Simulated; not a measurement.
# GdNi: which magnetic order is lowest

A self-consistent run ends on one state, which hangs on the start. Several orders of GdNi are therefore started and their energies compared.

Main program and level: unnamed code; PBE with U = 6 eV on Gd f; plane-wave spin-polarised DFT, collinear, default PAW files, self-consistent single point.

### Step 1. Set-up

The structure is orthorhombic, space group Cmcm (No. 63). The conventional cell has a = 3.778 Å, b = 10.365 Å, c = 4.221 Å, α = 90.00°, β = 90.00°, γ = 90.00°. Nearest to Gd lie 7 Ni at 2.90 to 2.99 Å. Nearest to Ni lie 2 Ni at 2.58 Å and 7 Gd at 2.90 to 2.99 Å. Farther neighbours are not listed.

### Step 2. Start 1: ferro ++++

The first start has every moment pointing the same way.

input.yaml

```yaml
crystal:
  lattice:
    - [1.889, -5.1825, 0.0]
    - [1.889, 5.1825, 0.0]
    - [0.0, 0.0, 4.221]
  atoms:
    - { symbol: Gd, position: [0.86, 0.14, 0.25], spin: 7.0 }
    - { symbol: Gd, position: [0.14, 0.86, 0.75], spin: 7.0 }
    - { symbol: Ni, position: [0.572, 0.428, 0.25], spin: 1.0 }
    - { symbol: Ni, position: [0.428, 0.572, 0.75], spin: 1.0 }
magnetization:
  spin_polarized: true
kpoints:
  mp_grid: { grid: [10, 10, 10] }
hamiltonian:
  xc: pbe
  hubbard: { sites: [{ species: Gd, l: f, u_eff: 6.0 }] }
scf:
  occupations: { method: fermi_dirac, width: 0.05 }
  lower_state_search: "off"
checkpoint:
  write: ground.run
  compress: false
  write_wavefunctions: false
  write_every: 100000
output:
  write_density: true
  write_potential: true
  elf: true
  volumetric_format: npy
```

Run with:

```console
$ dft run input.yaml --threads 2 --pin off --max-ram 5120MiB --backend cpu --events-out ev --progress --plain --runs-dir out
```

Numbers of over 12 decimals in the logs are rounded to 6 here.

The program printed:

```text
Gd: projections on atomic orbitals take those of the free atom [Kr 4d10] 4f7 5s2 5p6 5d1 6s2, of charge +0.00 (hamiltonian.pseudopotentials.projection_atoms); the dataset's partial waves leave at most 2.5e-4 of an orbital's norm unspanned inside its sphere
Ni: projections on atomic orbitals take those of the free atom [Ne] 3s2 3p6 3d8 4s2, of charge +0.00 (hamiltonian.pseudopotentials.projection_atoms); the dataset's partial waves leave at most 1.6e-6 of an orbital's norm unspanned inside its sphere
Engine: dft, aarch64-unknown-linux-gnu
Pseudopotentials: kind: paw
Pseudopotential: Gd, paw, valence charge 18, recommended cutoff 420 eV (normal), Gd.paw
Pseudopotential: Ni, paw, valence charge 18, recommended cutoff 420 eV (normal), Ni.paw
Functional definition: PBE
  parameter kappa = 0.804
  parameter beta = 0.066725
  exchange = pbe_x(kappa = kappa, mu = beta*pi^2/3)
  correlation = pbe_c(beta = beta)
Crystal: 4 atoms, lattice volume = 82.645 Å³
Basis set: ecut = 420 eV, 1637 PW (Γ)
Bands: 53, of which v1, the nominal top of the filled ones, is band 36 counted from 1 (35 counted from 0)
Symmetry: 8 space group operations
Space group: Cmcm (ITA 63), of the structure as read, at distance tolerance 4.4e-5 Å
Magnetic group: BNS 63.457 (UNI 555), of the structure as read, at distance tolerance 4.4e-5 Å
k-points: 186 of 1000
Non-local potential: Gd, projectors of the file, l = 0: 3, l = 1: 2, l = 2: 2, l = 3: 3
Non-local potential: Ni, projectors of the file, l = 0: 3, l = 1: 2, l = 2: 3, l = 3: 1
PAW form: soft (Blöchl's): semilocal exchange-correlation on the pseudo side does not see the compensation charge
PAW one-centre angular grid: Gd, 590 points (default); XC on 64 Gauss nodes
PAW one-centre angular grid: Ni, 590 points (default); XC on 64 Gauss nodes
Initial density: superposition of atomic densities (chi_scale 0.1, normalization cell)
Starting moments: Σ|m| = 16 μB on 4 of 4 sites
Initial wavefunctions: pseudopotential atomic-orbital guess
Functional: x = pbe(κ = 0.804, μ = 0.219515), c = pbe(β = 0.066725)
SCF iter   1: F=—  HF=-30343.710272 eV  |F-HF|=—  |Δ(HF+E_count)|=         —  Δρ=3.11e-1 (↑2.12e-1 ↓3.11e-1)  dr2=3.33e1  dr2_m=4.68e1  M=15.375 μB ∫|m|=15.375 μB  β_m=0.30  ethr=3.10e-3  ⟨swp⟩=6.0  Hψ=64851  notcnv=0  defer=14
preconditioner: auto → Kerker (q_TF=auto, 2.666 Å⁻¹)  [metal: Δε(μ)=0.010 eV  Ē_g=11.566 eV  σ=0.050 eV  W_gap=0.05  n_scr=26 (ndim 8)  ℏωp=29.5 eV  f_vac=0.000  D(μ)=1.96/eV (n_scr^D=12)]
spin=Collinear: Kerker preconditioning applied to the charge; magnetization (m = ρ↑ − ρ↓) channel mixes plain (no charge-response kernel on spin).
SCF iter   2: F=—  HF=-30343.310266 eV  |F-HF|=—  |Δ(HF+E_count)|=   4.00e-1  Δρ=1.92e-1 (↑1.80e-1 ↓1.92e-1)  dr2=3.56e0  dr2_m=2.49e1  M=15.428 μB ∫|m|=15.428 μB  β_m=0.30  ethr=3.10e-3  ⟨swp⟩=3.8  Hψ=47466  notcnv=0  defer=1183
SCF iter   3: F=—  HF=-30344.364439 eV  |F-HF|=—  |Δ(HF+E_count)|=    1.05e0  Δρ=1.48e-1 (↑1.17e-1 ↓1.48e-1)  dr2=5.03e0  dr2_m=1.29e1  M=15.191 μB ∫|m|=15.197 μB  β_m=0.30  ethr=3.10e-3  ⟨swp⟩=2.9  Hψ=38752  notcnv=0  defer=1177
SCF iter   4: F=—  HF=-30344.421822 eV  |F-HF|=—  |Δ(HF+E_count)|=   5.74e-2  Δρ=1.11e-1 (↑1.11e-1 ↓9.32e-2)  dr2=2.47e0  dr2_m=7.11e0  M=15.250 μB ∫|m|=15.281 μB  β_m=0.30  ethr=3.10e-3  ⟨swp⟩=3.4  Hψ=37743  notcnv=0  defer=1175
SCF iter   5: F=—  HF=-30344.716361 eV  |F-HF|=—  |Δ(HF+E_count)|=   2.95e-1  Δρ=7.07e-2 (↑7.07e-2 ↓6.93e-2)  dr2=3.54e-2  dr2_m=3.70e0  M=15.093 μB ∫|m|=15.214 μB  β_m=0.30  ethr=3.10e-3  ⟨swp⟩=2.7  Hψ=31024  notcnv=0  defer=1167
SCF iter   6: F=—  HF=-30345.067683 eV  |F-HF|=—  |Δ(HF+E_count)|=   3.51e-1  Δρ=6.33e-2 (↑6.33e-2 ↓4.58e-2)  dr2=1.53e0  dr2_m=1.97e0  M=15.048 μB ∫|m|=15.275 μB  β_m=0.30  ethr=4.91e-5  ⟨swp⟩=3.3  Hψ=45188  notcnv=0  defer=1158
SCF iter   7: F=—  HF=-30345.055308 eV  |F-HF|=—  |Δ(HF+E_count)|=   1.24e-2  Δρ=3.68e-2 (↑3.67e-2 ↓3.68e-2)  dr2=8.85e-3  dr2_m=1.02e0  M=14.945 μB ∫|m|=15.202 μB  β_m=0.30  ethr=4.91e-5  ⟨swp⟩=3.3  Hψ=40151  notcnv=0  defer=1160
SCF iter   8: F=—  HF=-30345.122027 eV  |F-HF|=—  |Δ(HF+E_count)|=   6.67e-2  Δρ=2.89e-2 (↑2.54e-2 ↓2.89e-2)  dr2=9.43e-2  dr2_m=5.32e-1  M=14.894 μB ∫|m|=15.187 μB  β_m=0.30  ethr=1.23e-5  ⟨swp⟩=2.0  Hψ=35428  notcnv=0  defer=1155
Mixer restart at iter 8: flushing history
spin-set hold released at iteration 8 (site moments contracting): the magnetisation degrees of freedom join the quasi-Newton model from the next iteration; the mixer history was flushed
SCF iter   9: F=—  HF=-30345.161481 eV  |F-HF|=—  |Δ(HF+E_count)|=   3.95e-2  Δρ=2.04e-2 (↑2.04e-2 ↓1.83e-2)  dr2=5.16e-3  dr2_m=2.82e-1  M=14.855 μB ∫|m|=15.205 μB  β_m=0.62  ethr=1.23e-5  ⟨swp⟩=2.0  Hψ=36383  notcnv=0  defer=1155
SCF iter  10: F=—  HF=-30345.526740 eV  |F-HF|=—  |Δ(HF+E_count)|=   3.65e-1  Δρ=3.89e-2 (↑3.89e-2 ↓3.85e-2)  dr2=3.65e0  dr2_m=6.17e-3  M=14.771 μB ∫|m|=15.088 μB  β_m=0.39  ethr=7.16e-6  ⟨swp⟩=4.1  Hψ=54203  notcnv=0  defer=1163  recentre
SCF iter  11: F=—  HF=-30345.202199 eV  |F-HF|=—  |Δ(HF+E_count)|=   3.25e-1  Δρ=2.77e-3 (↑1.93e-3 ↓2.77e-3)  dr2=1.14e-3  dr2_m=4.12e-3  M=14.741 μB ∫|m|=15.197 μB  β_m=0.71  ethr=7.16e-6  ⟨swp⟩=3.9  Hψ=56208  notcnv=0  defer=1162
SCF iter  12: F=—  HF=-30345.203026 eV  |F-HF|=—  |Δ(HF+E_count)|=   8.27e-4  Δρ=1.60e-3 (↑1.60e-3 ↓3.83e-4)  dr2=9.29e-4  dr2_m=7.14e-4  M=14.714 μB ∫|m|=15.206 μB  β_m=0.85  ethr=1.59e-6  ⟨swp⟩=2.0  Hψ=26168  notcnv=0  defer=1152
SCF iter  13: F=—  HF=-30345.203484 eV  |F-HF|=—  |Δ(HF+E_count)|=   4.58e-4  Δρ=1.50e-3 (↑1.50e-3 ↓1.03e-3)  dr2=4.10e-3  dr2_m=4.37e-5  M=14.699 μB ∫|m|=15.215 μB  β_m=0.76  ethr=1.29e-6  ⟨swp⟩=1.6  Hψ=21222  notcnv=0  defer=1152
SCF iter  14: F=—  HF=-30345.203172 eV  |F-HF|=—  |Δ(HF+E_count)|=   3.12e-4  Δρ=2.64e-4 (↑2.64e-4 ↓2.41e-4)  dr2=1.58e-4  dr2_m=7.32e-7  M=14.700 μB ∫|m|=15.212 μB  β_m=0.79  ethr=1.29e-6  ⟨swp⟩=2.0  Hψ=22925  notcnv=0  defer=1152
SCF iter  15: F=—  HF=-30345.203166 eV  |F-HF|=—  |Δ(HF+E_count)|=   5.91e-6  Δρ=1.41e-4 (↑1.41e-4 ↓1.37e-4)  dr2=5.19e-5  dr2_m=1.06e-7  M=14.700 μB ∫|m|=15.213 μB  β_m=0.89  ethr=2.20e-7  ⟨swp⟩=1.4  Hψ=19893  notcnv=0  defer=1152
SCF iter  16: F=—  HF=-30345.203162 eV  |F-HF|=—  |Δ(HF+E_count)|=   3.99e-6  Δρ=4.62e-5 (↑4.62e-5 ↓1.46e-5)  dr2=2.90e-6  dr2_m=2.05e-7  M=14.700 μB ∫|m|=15.214 μB  β_m=0.95  ethr=7.20e-8  ⟨swp⟩=1.4  Hψ=20340  notcnv=0  defer=1152
SCF iter  17: F=—  HF=-30345.203162 eV  |F-HF|=—  |Δ(HF+E_count)|=   8.54e-8  Δρ=2.63e-5 (↑2.63e-5 ↓1.31e-5)  dr2=1.11e-6  dr2_m=3.45e-8  M=14.700 μB ∫|m|=15.214 μB  β_m=0.97  ethr=4.03e-9  ⟨swp⟩=1.7  Hψ=19960  notcnv=0  defer=1152
SCF iter  18: F=-30345.203162 eV  HF=-30345.203162 eV  |F-HF|=2.08e-9  |Δ(HF+E_count)|=   7.16e-8  Δρ=1.69e-6 (↑1.69e-6 ↓1.00e-6)  dr2=1.23e-9  dr2_m=1.25e-9  M=14.700 μB ∫|m|=15.214 μB  ethr=1.39e-10  ⟨swp⟩=10.7  Hψ=68440  notcnv=0
SCF 1 converged in 18 iterations: F = -30345.203162 eV  dr2 = 1.23e-9
  greatest PAW one-centre occupation: 1.001 electrons in one spin orbital (limit 2), on the Ni atom at site 3 (counted from 0), in its partial waves of l = 1
SCF converged after 18 iterations
Magnetization: 14.6999 μB (43.3500 up, 28.6500 down)
Absolute magnetization: 15.2144 μB (∫|ρ↑−ρ↓|, with the PAW one-centre terms)
Spin contamination: 0.0761 ħ² per cell (⟨S²⟩ above its minimum at these occupations)
Per-site moments (μB) at R_I (Å): [(7.130094, 1.195311), (7.130094, 1.195311), (-0.112632, 1.066290), (-0.112632, 1.066290)]
Free energy (F): -30345.203162 eV
Harris-Foulkes:  -30345.203162 eV  (|F-HF|=2.08e-9)
Internal energy: -30345.177372 eV  (E = F + TS)
E sigma→0 (E₀):  -30345.190267 eV
Entropy (-TS):   -0.025790 eV (-6.448 meV/atom)
Fermi energy:    14.652269 eV
--- Per-component energies (eV) ---
  E_band       = -706.906839
  E_kinetic    = 1380.233289
  E_local      = -12510.427059  (includes V_loc(G=0)·N_el)
  E_nonlocal   = 1846.133283
  E_hartree    = 5305.903488
  E_xc         = -638.274187
  E_vxc        = -727.139131  (∫ρ·V_xc dr)
  E_hubbard    = 0.149093  (on-site DFT+U / exact-exchange correction)
  E_vhub       = -41.808755  (the Hubbard potential's part of the band-sum identity)
  E_paw        = -16160.641636  (= ΣΔE_a)
  E_vpaw       = -1265.707389  (= ΣTr[D̂ρ^β])
  E_aug_tail   = 0.001011  (compensation charges beyond the density's cutoff)
  E_ewald      = -9568.254655
  E_smearing   = -0.025790  (= −TS)
  E_closure    = 0.000000  (closes the sum)
  Σ components = -30345.203162   (vs F -30345.203162, Δ=0.00e0)
--- Band table (eV; the first three rows and the last of 372) ---
  k-point 0 ↑: bands = [... 32 lower, 11.7642, 12.0902, 12.1931, 12.4786, 12.9419, 13.2666, 13.3694, 13.3959, ... 13 higher]
  k-point 1 ↑: bands = [... 32 lower, 11.7229, 12.1383, 12.3349, 12.4998, 12.8932, 13.2428, 13.3551, 13.3799, ... 13 higher]
  k-point 2 ↑: bands = [... 32 lower, 11.7012, 12.2651, 12.5635, 12.6323, 12.8271, 12.9474, 13.3380, 13.5203, ... 13 higher]
  k-point 185 ↓: bands = [... 32 lower, 17.0789, 17.0789, 17.8603, 17.8603, 17.9568, 17.9568, 18.0222, 18.0222, ... 13 higher]
Occupation matrices written to <dir>
```

Elapsed: 2.9 min, on 2 threads of Arm Neoverse N1, shared host; peak memory 1.4 GiB; 5.6 min of CPU time.

Site moment by atom:

```csv
atom,site moment (μB)
Gd1,7.13
Gd2,7.13
Ni3,-0.11
Ni4,-0.11
```

The run ends ferromagnetic, with moments up to 7.13 μB; some typed moments fell under 0.15 μB.

Spin density in the bc plane of the conventional cell at fractional x = 0.000, with atoms of Gd and Ni within 0.2 Å of it.

Values in e/Å³, 6 rows by 16 columns, each cell a mean:
```
 0  0  0  0  0  0  0  0  0  0  0  0  0  2  2  0
 0  0  0  0  0  0  0  0  0  0  0  0  0  8  6  0
 0  0  0  0  0  0  0  0  0  0  0  0  0  1  1  0
 0  1  3  0  0  0  0  0  0  0  0  0  0  0  0  0
 0  3 10  1  0  0  0  0  0  0  0  0  0  0  0  0
 0  0  1  0  0  0  0  0  0  0  0  0  0  0  0  0
```
Columns run along b (10.4 Å), rows up along c (4.2 Å), edges of the conventional cell, whose origin can differ from the input's. Atoms in or near the plane, at fractional coordinates: Gd at (0.14, 0.25), Gd at (0.86, 0.75), Ni at (0.43, 0.25), Ni at (0.57, 0.75).

Valence density in the bc plane of the conventional cell at fractional x = 0.000, with atoms of Gd and Ni within 0.2 Å of it. It is the smooth field of the valence electrons, not physical close to the nuclei.

Values in e/Å³, 6 rows by 16 columns, each cell a mean:
```
 0  0  0  0  0  0  0  0  2  6  1  0  1  4  3  0
 0  0  0  0  0  0  0  0 10 29  2  0  2  9  8  1
 0  0  0  0  0  0  0  0  1  2  0  0  0  2  2  0
 0  2  5  1  0  0  4  4  0  0  0  0  0  0  0  0
 0  5 11  3  0  1 21 19  1  0  0  0  0  0  0  0
 0  1  3  1  0  0  2  2  0  0  0  0  0  0  0  0
```
Columns run along b (10.4 Å), rows up along c (4.2 Å), edges of the conventional cell, whose origin can differ from the input's. Atoms in or near the plane, at fractional coordinates: Gd at (0.14, 0.25), Gd at (0.86, 0.75), Ni at (0.43, 0.25), Ni at (0.57, 0.75).

ELF in the bc plane of the conventional cell at fractional x = 0.000, with atoms of Gd and Ni within 0.2 Å of it. It is the smooth field of the valence electrons, not physical close to the nuclei.

Ten even steps from '0' (0.11) to '9' (0.79), each cell a mean:
```
00000001344332111113411588620
02211112222332124322214998961
02333332101231147631216964982
02211112222332124422214998971
00000001344332111113311689730
00245410353211222235410022100
02799951231222123333321000011
05985982121464212211122222221
05975982122465212211122222331
02799961231232123333321000011
00256410343111122235410011000
```
Columns run along b (10.4 Å), rows up along c (4.2 Å), edges of the conventional cell, whose origin can differ from the input's. Atoms in or near the plane, at fractional coordinates: Gd at (0.14, 0.25), Gd at (0.86, 0.75), Ni at (0.43, 0.25), Ni at (0.57, 0.75).

### Step 3. Start 2: antiferro +−+−

Now an order with opposed moments, at the same cutoff and smearing.

input.yaml, the sections that differ from step 2:

```yaml
crystal:
  lattice:
    - [1.889, -5.1825, 0.0]
    - [1.889, 5.1825, 0.0]
    - [0.0, 0.0, 4.221]
  atoms:
    - { symbol: Gd, position: [0.86, 0.14, 0.25], spin: 7.0 }
    - { symbol: Gd, position: [0.14, 0.86, 0.75], spin: -7.0 }
    - { symbol: Ni, position: [0.572, 0.428, 0.25], spin: 1.0 }
    - { symbol: Ni, position: [0.428, 0.572, 0.75], spin: -1.0 }
# magnetization, kpoints, hamiltonian, scf, checkpoint: as in step 2
# output: removed
```

The program printed:

```text
[...]
Crystal: 4 atoms, lattice volume = 82.645 Å³
Basis set: ecut = 420 eV, 1637 PW (Γ)
Bands: 53, of which v1, the nominal top of the filled ones, is band 36 counted from 1 (35 counted from 0)
Symmetry: 4 space group operations
[...]
k-points: 186 of 1000 (time reversal used)
[...]
Starting moments: Σ|m| = 16 μB on 4 of 4 sites
Starting magnetic order: antiferromagnet; an inversion exchanges its spin sublattices: spin-degenerate at every k-point
[...]
SCF iter   1: F=—  HF=-30343.938961 eV  |F-HF|=—  |Δ(HF+E_count)|=         —  Δρ=2.64e-1 (↑2.64e-1 ↓2.64e-1)  dr2=3.27e1  dr2_m=4.61e1  M=-0.000 μB ∫|m|=14.884 μB  β_m=0.30  ethr=3.10e-3  ⟨swp⟩=5.0  Hψ=62050  notcnv=0  defer=1086
[...]
SCF iter  19: F=-30345.169824 eV  HF=-30345.169824 eV  |F-HF|=4.11e-10  |Δ(HF+E_count)|=   1.53e-7  Δρ=2.75e-6 (↑2.75e-6 ↓1.92e-6)  dr2=8.59e-9  dr2_m=2.22e-9  M=-0.000 μB ∫|m|=14.571 μB  ethr=1.39e-10  ⟨swp⟩=3.1  Hψ=55457  notcnv=0
SCF 1 converged in 19 iterations: F = -30345.169824 eV  dr2 = 8.59e-9
[...]
SCF converged after 19 iterations
Magnetization: -0.0000 μB (36.0000 up, 36.0000 down)
Absolute magnetization: 14.5702 μB (∫|ρ↑−ρ↓|, with the PAW one-centre terms)
[...]
Per-site moments (μB) at R_I (Å): [(7.074410, 1.195311), (-7.074412, 1.195311), (0.011813, 1.066290), (-0.011808, 1.066290)]
Free energy (F): -30345.169824 eV
[...]
Internal energy: -30345.143996 eV  (E = F + TS)
E sigma→0 (E₀):  -30345.156910 eV
Entropy (-TS):   -0.025828 eV (-6.457 meV/atom)
Fermi energy:    14.637803 eV
[...]
Occupation matrices written to <dir>
```

Run time: 4.8 min. Hardware: 2 threads; peak memory 1.5 GiB; 9.6 min of CPU time.

Site moment by atom:

```csv
atom,site moment (μB)
Gd1,7.07
Gd2,-7.07
Ni3,0.01
Ni4,-0.01
```

The run ends antiferromagnetic, with moments up to 7.07 μB; some typed moments fell under 0.15 μB, 8.33 meV an atom above the first run in free energy.

### Step 4. Start 3: antiferro +−−+

The density is converged from the given moments; the state reached depends on that start.

input.yaml, the sections that differ from step 3:

```yaml
crystal:
  lattice:
    - [1.889, -5.1825, 0.0]
    - [1.889, 5.1825, 0.0]
    - [0.0, 0.0, 4.221]
  atoms:
    - { symbol: Gd, position: [0.86, 0.14, 0.25], spin: 7.0 }
    - { symbol: Gd, position: [0.14, 0.86, 0.75], spin: -7.0 }
    - { symbol: Ni, position: [0.572, 0.428, 0.25], spin: -1.0 }
    - { symbol: Ni, position: [0.428, 0.572, 0.75], spin: 1.0 }
# magnetization, kpoints, hamiltonian, scf, checkpoint: as in step 3
```

The program printed:

```text
[...]
Crystal: 4 atoms, lattice volume = 82.645 Å³
Basis set: ecut = 420 eV, 1637 PW (Γ)
Bands: 53, of which v1, the nominal top of the filled ones, is band 36 counted from 1 (35 counted from 0)
Symmetry: 4 space group operations
[...]
k-points: 186 of 1000 (time reversal used)
[...]
Starting moments: Σ|m| = 16 μB on 4 of 4 sites
[...]
Absolute magnetization: 14.5702 μB (∫|ρ↑−ρ↓|, with the PAW one-centre terms)
[...]
Per-site moments (μB) at R_I (Å): [(7.074416, 1.195311), (-7.074415, 1.195311), (0.011782, 1.066290), (-0.011783, 1.066290)]
Free energy (F): -30345.169824 eV
[...]
Internal energy: -30345.143996 eV  (E = F + TS)
E sigma→0 (E₀):  -30345.156910 eV
Entropy (-TS):   -0.025828 eV (-6.457 meV/atom)
Fermi energy:    14.637808 eV
[...]
Occupation matrices written to <dir>
[key lines of the parts left out:]
SCF converged after 20 iterations
Magnetization: 0.0000 μB (36.0000 up, 36.0000 down)
```

Run time: 5.4 min. Hardware: 2 threads; peak memory 1.5 GiB.

Site moment by atom:

```csv
atom,site moment (μB)
Gd1,7.07
Gd2,-7.07
Ni3,0.01
Ni4,-0.01
```

The run ends antiferromagnetic, with moments up to 7.07 μB; some typed moments fell under 0.15 μB, 8.33 meV an atom above the first run in free energy.

(Part 1 of 2 ends here.)

[Logs and program files are shortened in this print: banners, set-up blocks, solver, clock and traceback lines can be left out without a mark of their own.]

[Logs are printed without paths, hosts, clocks, repeated set-up lines and the standing remarks that a program may print on its own settings, such as how far it seeks lower states.]

[Hosts, paths, dates, database ids (printed as entryN), source tags and the programs' standing remarks are cut or masked in the printed files.]

[Where a cell is said to come from a database of computed structures, the database is the Materials Project.]
